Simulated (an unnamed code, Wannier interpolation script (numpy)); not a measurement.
## HgSe: Hall response under strain

How sensitive is the Hall response of HgSe to the lattice?

Method: PBE, plane waves, spinors with spin–orbit coupling; Wannier interpolation on the unnamed code's states.

## Step 1: Set-up

Symmetry: F-43m, No. 216, cubic system. The conventional cell has a = 6.078 Å, b = 6.078 Å, c = 6.078 Å, α = 90.00°, β = 90.00°, γ = 90.00°. Hg has 4 Se at 2.63 Å nearest. Nearest to Se lie 4 Hg at 2.63 Å. Farther neighbours and most contacts between anions are not listed.

The cell is taken from the Crystallography Open Database. 

## Step 2: The state with spin–orbit coupling, the unnamed code

A spin Hall current needs spin–orbit coupling here, so the states are spinors from the start. The run fixes the density and the energy scale for the windows of the Wannier step. A path through the zone is solved too, as a test for the model.

input.yaml reads:

```yaml
crystal:
  lattice:
    - [0.0, 3.039, 3.039]
    - [3.039, 0.0, 3.039]
    - [3.039, 3.039, 0.0]
  atoms:
    - { symbol: Hg, position: [0.0, 0.0, 0.0] }
    - { symbol: Se, position: [0.25, 0.25, 0.25] }
kpoints:
  mp_grid: { grid: [6, 6, 6] }
  band_path:
    path:
      - [0.0, 0.0, 0.0]
      - [-0.5, -0.5, 0.0]
      - [-0.375, -0.375, 0.25]
      - [-0.375, 0.0, 0.375]
      - [0.0, 0.0, 0.0]
      - [0.0, 0.0, 0.5]
    npoints: 15
scf:
  occupations: { method: fermi_dirac, width: 0.05 }
  n_extra_bands: 4
  max_iter: 120
hamiltonian:
  xc: pbe
magnetization:
  noncollinear: true
  spin_orbit: true
output:
  write_bands: true
  eigenvalues: true
checkpoint:
  write: ck
```

Command:

```sh
$ dft run input.yaml --threads 4 --pin off --max-ram 9216MiB --backend cpu --events-out ev --progress --plain --runs-dir out
```

Numbers of over 12 decimals in the logs are rounded to 6 here.

The program printed:

```text
scf.n_extra_bands = 4 over 36 filled bands (N_el = 36.0): the run solves 40 bands
Engine: dft, x86_64-unknown-linux-gnu
Pseudopotentials: kind: paw_fr
Pseudopotential: Hg, paw_fr, valence charge 20, recommended cutoff 420 eV (normal), Hg.paw#standard-fr
Pseudopotential: Se, paw_fr, valence charge 16, recommended cutoff 420 eV (normal), Se.paw#standard-fr
Functional definition: PBE
[...]
--- Band table (eV; the first three rows and the last of 16) ---
  k-point 0: bands = [... 32 lower, 8.7570, 8.7570, 8.9886, 8.9886, 8.9886, 8.9886, 13.3661, 13.3661]
  k-point 1: bands = [... 32 lower, 8.5430, 8.5430, 8.6647, 8.7833, 9.7207, 9.7207, 13.6160, 13.6160]
  k-point 2: bands = [... 32 lower, 8.0475, 8.0475, 8.1814, 8.2996, 10.0230, 10.0230, 14.5117, 14.5117]
  k-point 15: bands = [... 32 lower, 6.0946, 6.3475, 6.4523, 6.5686, 12.2261, 12.3753, 12.9908, 13.1664]
[key lines of the parts left out:]
SCF converged after 7 iterations
Magnetization: |M| = 0.0000 μB,  M = (+0.0000, +0.0000, +0.0000) μB
Free energy (F): -19323.703237 eV
Fermi energy:    8.995745 eV
```

The job ended after 5.1 s (4 threads of Intel Xeon Platinum 8488C (Sapphire Rapids), shared host; peak memory 0.6 GiB).

This step gave:

| Quantity | Value |
| --- | --- |
| Fermi energy | 8.996 eV |

The run, held to time reversal, converged; its Fermi energy lies at 9.00 eV on this program's zero.

## Step 3: Wannier functions

Hall sums need up to millions of k-points, far too many to solve directly. Wannier functions carry the Hamiltonian from a coarse mesh to any point. States in the frozen window are kept exactly on the mesh, and the wide outer window gives the s and p orbitals states to project on.

Trial orbitals: Hg 6s, Hg 5d, Se 4s and Se 4p (20 spinor functions). The windows are counted from the Fermi energy of the run before: outer to 10.0 eV above it, frozen to -0.4 eV.

input.yaml, the sections that differ from step 2:

```yaml
kpoints:
  mp_grid: { grid: [6, 6, 6] }
checkpoint:
  read: ck
output:
  wannier:
    kmesh: [4, 4, 4]
    projections:
      - { species: Hg, l: s, shell: 6 }
      - { species: Hg, l: d, shell: 5 }
      - { species: Se, l: s, shell: 4 }
      - { species: Se, l: p, shell: 4 }
    seedname: w
    disentanglement:
      window: [-4.74, 19.0]
      frozen_window: [-4.74, 8.64]
      conv_tol: 1.0e-07
      mix: 1.0
    minimise: true
    conv_tol: 1.0e-05
    max_iter: 1500
    write_tb: true
# crystal, scf, hamiltonian, magnetization: as in step 2
```

The program printed:

```text
[...]
Crystal: 2 atoms, lattice volume = 56.133 Å³
Basis set: ecut = 420 eV, 1067 PW (Γ)
Bands: 40, of which v1, the nominal top of the filled ones, is band 36 counted from 1 (35 counted from 0)
Symmetry: 24 space group operations + 24 with time reversal
[...]
k-points: 16 of 216 (time reversal used)
Projection manifold: j_resolved (fully-relativistic pseudo-atomic orbitals)
[...]
k-point 2: bands = [... 32 lower, 8.0475, 8.0475, 8.1814, 8.2996, 10.0230, 10.0230, 14.5117, 14.5117]
  k-point 15: bands = [... 32 lower, 6.0946, 6.3475, 6.4523, 6.5686, 12.2261, 12.3753, 12.9908, 13.1664]
Wannier search: line search 1 of at most 1500: gauge-dependent spread (as the search counts it) 5.4224106 Å², largest recent change 6.0e-1 Å² and fall left 4.5e-3 Å² against conv_tol 1.0e-5 Å², 0 stops escaped
[key lines of the parts left out:]
SCF converged after 2 iterations
Magnetization: |M| = 0.0000 μB,  M = (+0.0000, +0.0000, +0.0000) μB
Free energy (F): -19323.703237 eV
Fermi energy:    8.995728 eV
```

It took 5.2 s on 4 threads; peak memory 0.6 GiB.

Numbers from this step:

| Property | Result |
| --- | --- |
| gauge-invariant spread | 21.04 Å² |
| total spread | 24.07 Å² |
| line searches of the spread | 43 |
| subspace iterations | 13 |
| mean miss of frozen states between mesh points | 0.005089 eV |

## Step 4: Interpolation on dense meshes

The spin Berry curvature peaks sharply where spin–orbit coupling splits states near the Fermi energy, so the sum is repeated on finer meshes, and a temperature smooths the occupation step.

A script picks the subspace from the projections, lowers the spread by a short descent, and takes spin and orbital operators from the orthonormalised projections. Pairs of states closer than 0.02 eV are damped in the spin and orbital sums (the key broadening serves the optics alone). Meshes are rounded to multiples of the Wannier mesh, and the results are averaged over the point group, which imposes its zeros and equalities. The tops of the windows are set anew from the energies on the Wannier mesh. 

berry.in reads:

```
seed = w
model = projections
fermi_energy = 8.99575
temperature = 100
threads = 4
electrons = 18
meshes = 28 28 28  60 60 60  88 88 88
reduce_mesh = true
outer_window = -4.74 18.98
frozen_window = -4.74 8.89
subspace_iterations = 15
spread_steps = 150
start = atomic
broadening = 0.1
plane = -0.5 -0.5 -0.0  1 0 0  0 1 0
plane_points = 61
node_window = 0.2
node_mesh = 14
bands_file = bands.tsv
path = 0 0 0  -0.5 -0.5 0  -0.375 -0.375 0.25  -0.375 0 0.375  0 0 0  0 0 0.5
check_window = 0.3
```

Command:

```sh
$ python berry.py berry.in
```

The program printed:

```text
Wannier interpolation of Berry-phase quantities

 bands 47, functions 20, k-points 64 (4 4 4), neighbours 8
 states in the outer window: 26 to 28; frozen: 16 to 18
 subspace: Omega_I = 21.0272 A^2 after 14 iterations; least singular value of the projections 5.65e-01; spread descent 13 steps; share on the trial orbitals 0.9909
 total spread 26.4033 A^2
   n      centre (A)                     spread (A^2)
   1    0.0000    0.0000    0.0000     2.1664
   2    0.0000    0.0000    0.0000     2.1664
   3    0.0000    0.0000    0.0000     0.7580
   4    0.0000    0.0000    0.0000     0.7580
   5    0.0000    0.0000    0.0000     0.7869
   6    0.0000    0.0000    0.0000     0.7869
[...]
sums are averaged over 48 operations of the point group (24 with time reversal)
 Fermi level of the model for 18 electrons at 100 K: 9.0042 eV (+8 meV from the typed one)

 bands on the path within 0.3 eV of the Fermi level: miss against the run's own, r.m.s. 11.1 meV, largest 52 meV (109 levels)
 model ready after 2 s

 anomalous Hall conductivity at the Fermi level (S/cm)
   mesh            T = 0: yz          zx          xy    |  T: yz          zx          xy       seconds   points summed
   28   28   28          0.0         0.0         0.0  |         0.0         0.0         0.0       4.1     21952
   60   60   60          0.0         0.0         0.0  |         0.0         0.0         0.0       1.5      7680
   88   88   88          0.0         0.0         0.0  |         0.0         0.0         0.0       4.1     20992
 mesh 28 28 28: spin Hall z:xy x:yz y:zx     -31.0     -31.0     -31.0; orbital    -239.2    -239.2    -239.2; Nernst   0.000   0.000   0.000
 mesh 60 60 60: spin Hall z:xy x:yz y:zx     -31.7     -31.7     -31.7; orbital    -240.2    -240.2    -240.2; Nernst   0.000   0.000   0.000
 mesh 88 88 88: spin Hall z:xy x:yz y:zx     -31.1     -31.1     -31.1; orbital    -239.6    -239.6    -239.6; Nernst   0.000   0.000   0.000
 largest part removed by the averaging on the shifted mesh 28 28 28 (noise of model and mesh): ahc 4, shc 7, ohc 5

 at the Fermi level, T = 100 K: states below 18.000, density of states 0.012 /eV a cell
[...]
plasma energies xx yy zz (eV):    0.099    0.099    0.099
[...]
spin Hall conductivity ((hbar/e) S/cm); rows current, columns field
   x         0.0        0.0        0.0
             0.0        0.0      -31.1
             0.0       31.1        0.0
   y         0.0        0.0       31.1
             0.0        0.0        0.0
           -31.1        0.0        0.0
   z         0.0      -31.1        0.0
            31.1        0.0        0.0
             0.0        0.0        0.0
 orbital (atom-centred) Hall conductivity ((hbar/e) S/cm); rows current, columns field
   x         0.0        0.0        0.0
             0.0        0.0     -239.6
             0.0      239.6        0.0
   y         0.0        0.0      239.6
             0.0        0.0        0.0
          -239.6        0.0        0.0
   z         0.0     -239.6        0.0
           239.6        0.0        0.0
             0.0        0.0        0.0
[...]
curvature map on 61 x 61 points: largest |Omega| x y z (A^2)       43.5       43.5        0.0

 touching points of neighbouring bands within 0.2 eV: 7 found (0 s; the search isn't exhaustive)
    k (fractional)              lower band  E-EF (eV)  Chern number
   0.0096   0.0096   0.0097       19      -0.010 line or unresolved
  -0.0598  -0.0598  -0.0598       19       0.187 line or unresolved
  -0.0019   0.0000   0.0000       18      -0.015 line or unresolved
   0.0215   0.0000   0.0215       17      -0.029 line or unresolved
  -0.0510   0.0000  -0.0510       17      -0.093 line or unresolved
   0.0000  -0.0510  -0.0510       17      -0.093 line or unresolved
  -0.0510  -0.0510   0.0000       17      -0.093 line or unresolved

 done after 13 s
```

Elapsed: 14 s, on 4 threads; peak memory 0.15 GiB.

The frozen window ends too close to the Fermi energy, so its sums are not taken as properties.

Read from the output:

- least singular value of the projections: 0.5655
- miss along the path near the Fermi energy, r.m.s.: 0.01111 eV
- miss along the path near the Fermi energy, largest: 0.05199 eV

## Step 5: Self-consistent run, the unnamed code

The cell is changed (volume strain +0.060, counted from the unstrained cell), and the chain is run anew.

The cell differs from the one that the last finished run ended in (a 4.298 → 4.382 Å, b 4.298 → 4.382 Å, c 4.298 → 4.382 Å).

input.yaml, the sections that differ from step 3:

```yaml
crystal:
  lattice:
    - [0.0, 3.09860337, 3.09860337]
    - [3.09860337, 0.0, 3.09860337]
    - [3.09860337, 3.09860337, 0.0]
  atoms:
    - { symbol: Hg, position: [0.0, 0.0, 0.0] }
    - { symbol: Se, position: [0.25, 0.25, 0.25] }
kpoints:
  mp_grid: { grid: [6, 6, 6] }
  band_path:
    path:
      - [0.0, 0.0, 0.0]
      - [-0.5, -0.5, 0.0]
      - [-0.375, -0.375, 0.25]
      - [-0.375, 0.0, 0.375]
      - [0.0, 0.0, 0.0]
      - [0.0, 0.0, 0.5]
    npoints: 15
output:
  write_bands: true
  eigenvalues: true
checkpoint:
  write: ck
# scf, hamiltonian, magnetization: as in step 3
```

Command:

```sh
$ dft run input.yaml --threads 4 --pin off --max-ram 9216MiB --backend cpu --events-out ev --progress --plain --runs-dir out
```

The program printed:

```text
[...]
Crystal: 2 atoms, lattice volume = 59.502 Å³
Basis set: ecut = 420 eV, 1211 PW (Γ)
Bands: 40, of which v1, the nominal top of the filled ones, is band 36 counted from 1 (35 counted from 0)
Symmetry: 24 space group operations + 24 with time reversal
[...]
k-points: 16 of 216 (time reversal used)
Projection manifold: j_resolved (fully-relativistic pseudo-atomic orbitals)
[...]
--- Band table (eV; the first three rows and the last of 16) ---
  k-point 0: bands = [... 32 lower, 7.8012, 7.8012, 8.0430, 8.0430, 8.0430, 8.0430, 12.5119, 12.5119]
  k-point 1: bands = [... 32 lower, 7.6229, 7.6229, 7.7548, 7.8607, 8.7316, 8.7316, 12.7123, 12.7123]
  k-point 2: bands = [... 32 lower, 7.1826, 7.1826, 7.3234, 7.4288, 9.0542, 9.0542, 13.5375, 13.5375]
  k-point 15: bands = [... 32 lower, 5.4516, 5.6758, 5.7498, 5.8260, 11.1324, 11.2881, 12.1082, 12.2772]
[key lines of the parts left out:]
SCF converged after 7 iterations
Magnetization: |M| = 0.0000 μB,  M = (+0.0000, +0.0000, +0.0000) μB
Free energy (F): -19323.754671 eV
Fermi energy:    8.053347 eV
```

Elapsed: 4.2 s, on 4 threads; peak memory 0.61 GiB; 16 s of CPU time.

Numbers from this step:

| Quantity | Value |
| --- | --- |
| Fermi energy | 8.053 eV |

The run, held to time reversal, converged; its Fermi energy lies at 8.05 eV on this program's zero.

## Step 6: Wannier functions

The Wannier step is made anew for this run.

Trial orbitals: Hg 6s, Hg 5d, Se 4s and Se 4p (20 spinor functions). The windows are counted from the Fermi energy of the run before: outer to 10.0 eV above it, frozen to -0.4 eV.

input.yaml, the sections that differ from step 5:

```yaml
kpoints:
  mp_grid: { grid: [6, 6, 6] }
checkpoint:
  read: ck
output:
  wannier:
    kmesh: [4, 4, 4]
    projections:
      - { species: Hg, l: s, shell: 6 }
      - { species: Hg, l: d, shell: 5 }
      - { species: Se, l: s, shell: 4 }
      - { species: Se, l: p, shell: 4 }
    seedname: w
    disentanglement: { window: [-5.28, 18.05], frozen_window: [-5.28, 7.69] }
# crystal, scf, hamiltonian, magnetization: as in step 5
```

The program printed:

```text
[...]
Crystal: 2 atoms, lattice volume = 59.502 Å³
Basis set: ecut = 420 eV, 1211 PW (Γ)
Bands: 40, of which v1, the nominal top of the filled ones, is band 36 counted from 1 (35 counted from 0)
Symmetry: 24 space group operations + 24 with time reversal
[...]
k-points: 16 of 216 (time reversal used)
Projection manifold: j_resolved (fully-relativistic pseudo-atomic orbitals)
[...]
--- Band table (eV; the first three rows and the last of 16) ---
  k-point 0: bands = [... 32 lower, 7.8012, 7.8012, 8.0430, 8.0430, 8.0430, 8.0430, 12.5119, 12.5119]
  k-point 1: bands = [... 32 lower, 7.6229, 7.6229, 7.7548, 7.8607, 8.7316, 8.7316, 12.7123, 12.7123]
  k-point 2: bands = [... 32 lower, 7.1826, 7.1826, 7.3233, 7.4288, 9.0542, 9.0542, 13.5375, 13.5375]
  k-point 15: bands = [... 32 lower, 5.4516, 5.6758, 5.7498, 5.8260, 11.1324, 11.2881, 12.1083, 12.2773]
[key lines of the parts left out:]
SCF converged after 2 iterations
Magnetization: |M| = 0.0000 μB,  M = (+0.0000, +0.0000, +0.0000) μB
Free energy (F): -19323.754671 eV
Fermi energy:    8.053332 eV
```

Run time: 4.4 s. Hardware: 4 threads; peak memory 0.6 GiB; 13 s of CPU time.

The run wrote the overlaps, projections and energies for the next step.

## Step 7: Interpolation on dense meshes

The script again builds its own model from the overlaps and sums it.

berry.in reads:

```
seed = w
model = projections
fermi_energy = 8.05335
temperature = 100
threads = 4
electrons = 18
meshes = 28 28 28  60 60 60  88 88 88
reduce_mesh = true
outer_window = -5.28 18.00
frozen_window = -5.28 7.94
subspace_iterations = 15
spread_steps = 150
start = atomic
broadening = 0.1
plane = -0.0 -0.5 -0.5  0 1 0  0 0 1
plane_points = 61
node_window = 0.2
node_mesh = 14
bands_file = bands.tsv
path = 0 0 0  -0.5 -0.5 0  -0.375 -0.375 0.25  -0.375 0 0.375  0 0 0  -0 -0 0.5
check_window = 0.3
```

Command:

```sh
$ python berry.py berry.in
```

The program printed:

```text
Wannier interpolation of Berry-phase quantities

 bands 47, functions 20, k-points 64 (4 4 4), neighbours 8
 states in the outer window: 28 to 28; frozen: 16 to 18
 subspace: Omega_I = 21.1078 A^2 after 14 iterations; least singular value of the projections 5.86e-01; spread descent 13 steps; share on the trial orbitals 0.9912
 total spread 26.4009 A^2
   n      centre (A)                     spread (A^2)
   1    0.0000    0.0000    0.0000     2.1590
   2    0.0000    0.0000    0.0000     2.1590
   3    0.0000    0.0000    0.0000     0.7551
   4    0.0000    0.0000    0.0000     0.7551
   5    0.0000    0.0000    0.0000     0.7804
   6    0.0000    0.0000    0.0000     0.7804
[...]
sums are averaged over 48 operations of the point group (24 with time reversal)
 Fermi level of the model for 18 electrons at 100 K: 8.0584 eV (+5 meV from the typed one)

 bands on the path within 0.3 eV of the Fermi level: miss against the run's own, r.m.s. 10.0 meV, largest 46 meV (117 levels)
 model ready after 2 s

 anomalous Hall conductivity at the Fermi level (S/cm)
   mesh            T = 0: yz          zx          xy    |  T: yz          zx          xy       seconds   points summed
   28   28   28          0.0         0.0         0.0  |         0.0         0.0         0.0       4.3     21952
   60   60   60          0.0         0.0         0.0  |         0.0         0.0         0.0       1.5      7680
   88   88   88          0.0         0.0         0.0  |         0.0         0.0         0.0       3.9     20992
 mesh 28 28 28: spin Hall z:xy x:yz y:zx     -28.4     -28.4     -28.4; orbital    -229.5    -229.5    -229.5; Nernst   0.000   0.000   0.000
 mesh 60 60 60: spin Hall z:xy x:yz y:zx     -28.9     -28.9     -28.9; orbital    -230.1    -230.1    -230.1; Nernst   0.000   0.000   0.000
 mesh 88 88 88: spin Hall z:xy x:yz y:zx     -29.1     -29.1     -29.1; orbital    -230.7    -230.7    -230.7; Nernst   0.000   0.000   0.000
 largest part removed by the averaging on the shifted mesh 28 28 28 (noise of model and mesh): ahc 3, shc 3, ohc 3

 at the Fermi level, T = 100 K: states below 18.000, density of states 0.014 /eV a cell
[...]
plasma energies xx yy zz (eV):    0.098    0.098    0.098
[...]
spin Hall conductivity ((hbar/e) S/cm); rows current, columns field
   x         0.0        0.0        0.0
             0.0        0.0      -29.1
             0.0       29.1        0.0
   y         0.0        0.0       29.1
             0.0        0.0        0.0
           -29.1        0.0        0.0
   z         0.0      -29.1        0.0
            29.1        0.0        0.0
             0.0        0.0        0.0
 orbital (atom-centred) Hall conductivity ((hbar/e) S/cm); rows current, columns field
   x         0.0        0.0        0.0
             0.0        0.0     -230.7
             0.0      230.7        0.0
   y         0.0        0.0      230.7
             0.0        0.0        0.0
          -230.7        0.0        0.0
   z         0.0     -230.7        0.0
           230.7        0.0        0.0
             0.0        0.0        0.0
[...]
curvature map on 61 x 61 points: largest |Omega| x y z (A^2)        1.6       38.6       44.6

 touching points of neighbouring bands within 0.2 eV: 7 found (0 s; the search isn't exhaustive)
    k (fractional)              lower band  E-EF (eV)  Chern number
   0.0098   0.0098   0.0098       19      -0.009 line or unresolved
  -0.0599  -0.0599  -0.0599       19       0.163 line or unresolved
   0.0000   0.0000   0.0035       18      -0.013 line or unresolved
   0.0000   0.0215   0.0215       17      -0.027 line or unresolved
  -0.0510   0.0000  -0.0510       17      -0.083 line or unresolved
   0.0000  -0.0510  -0.0510       17      -0.083 line or unresolved
  -0.0510  -0.0510   0.0000       17      -0.083 line or unresolved

 done after 13 s
```

Elapsed: 14 s, on 4 threads; peak memory 0.15 GiB.

The frozen window ends too close to the Fermi energy, so its sums are not taken as properties.

Read from the output:

| Quantity | Value |
| --- | --- |
| least singular value of the projections | 0.5857 |
| miss along the path near the Fermi energy, r.m.s. | 0.01000 eV |
| miss along the path near the Fermi energy, largest | 0.04595 eV |

(Continued in part 2 of 2.)

[Logs and program files are shortened in this print: banners, set-up blocks, solver, clock and traceback lines can be left out without a mark of their own.]

[Logs are printed without paths, hosts, clocks, repeated set-up lines and the standing remarks that a program may print on its own settings, such as how far it seeks lower states.]

[Hosts, paths, dates, database ids (printed as entryN), source tags and the programs' standing remarks are cut or masked in the printed files.]

[Where a cell is said to come from a database of computed structures, the database is the Materials Project.]

[Lattice constants of own cells that a recipe calls measured were typed without a cited source.]
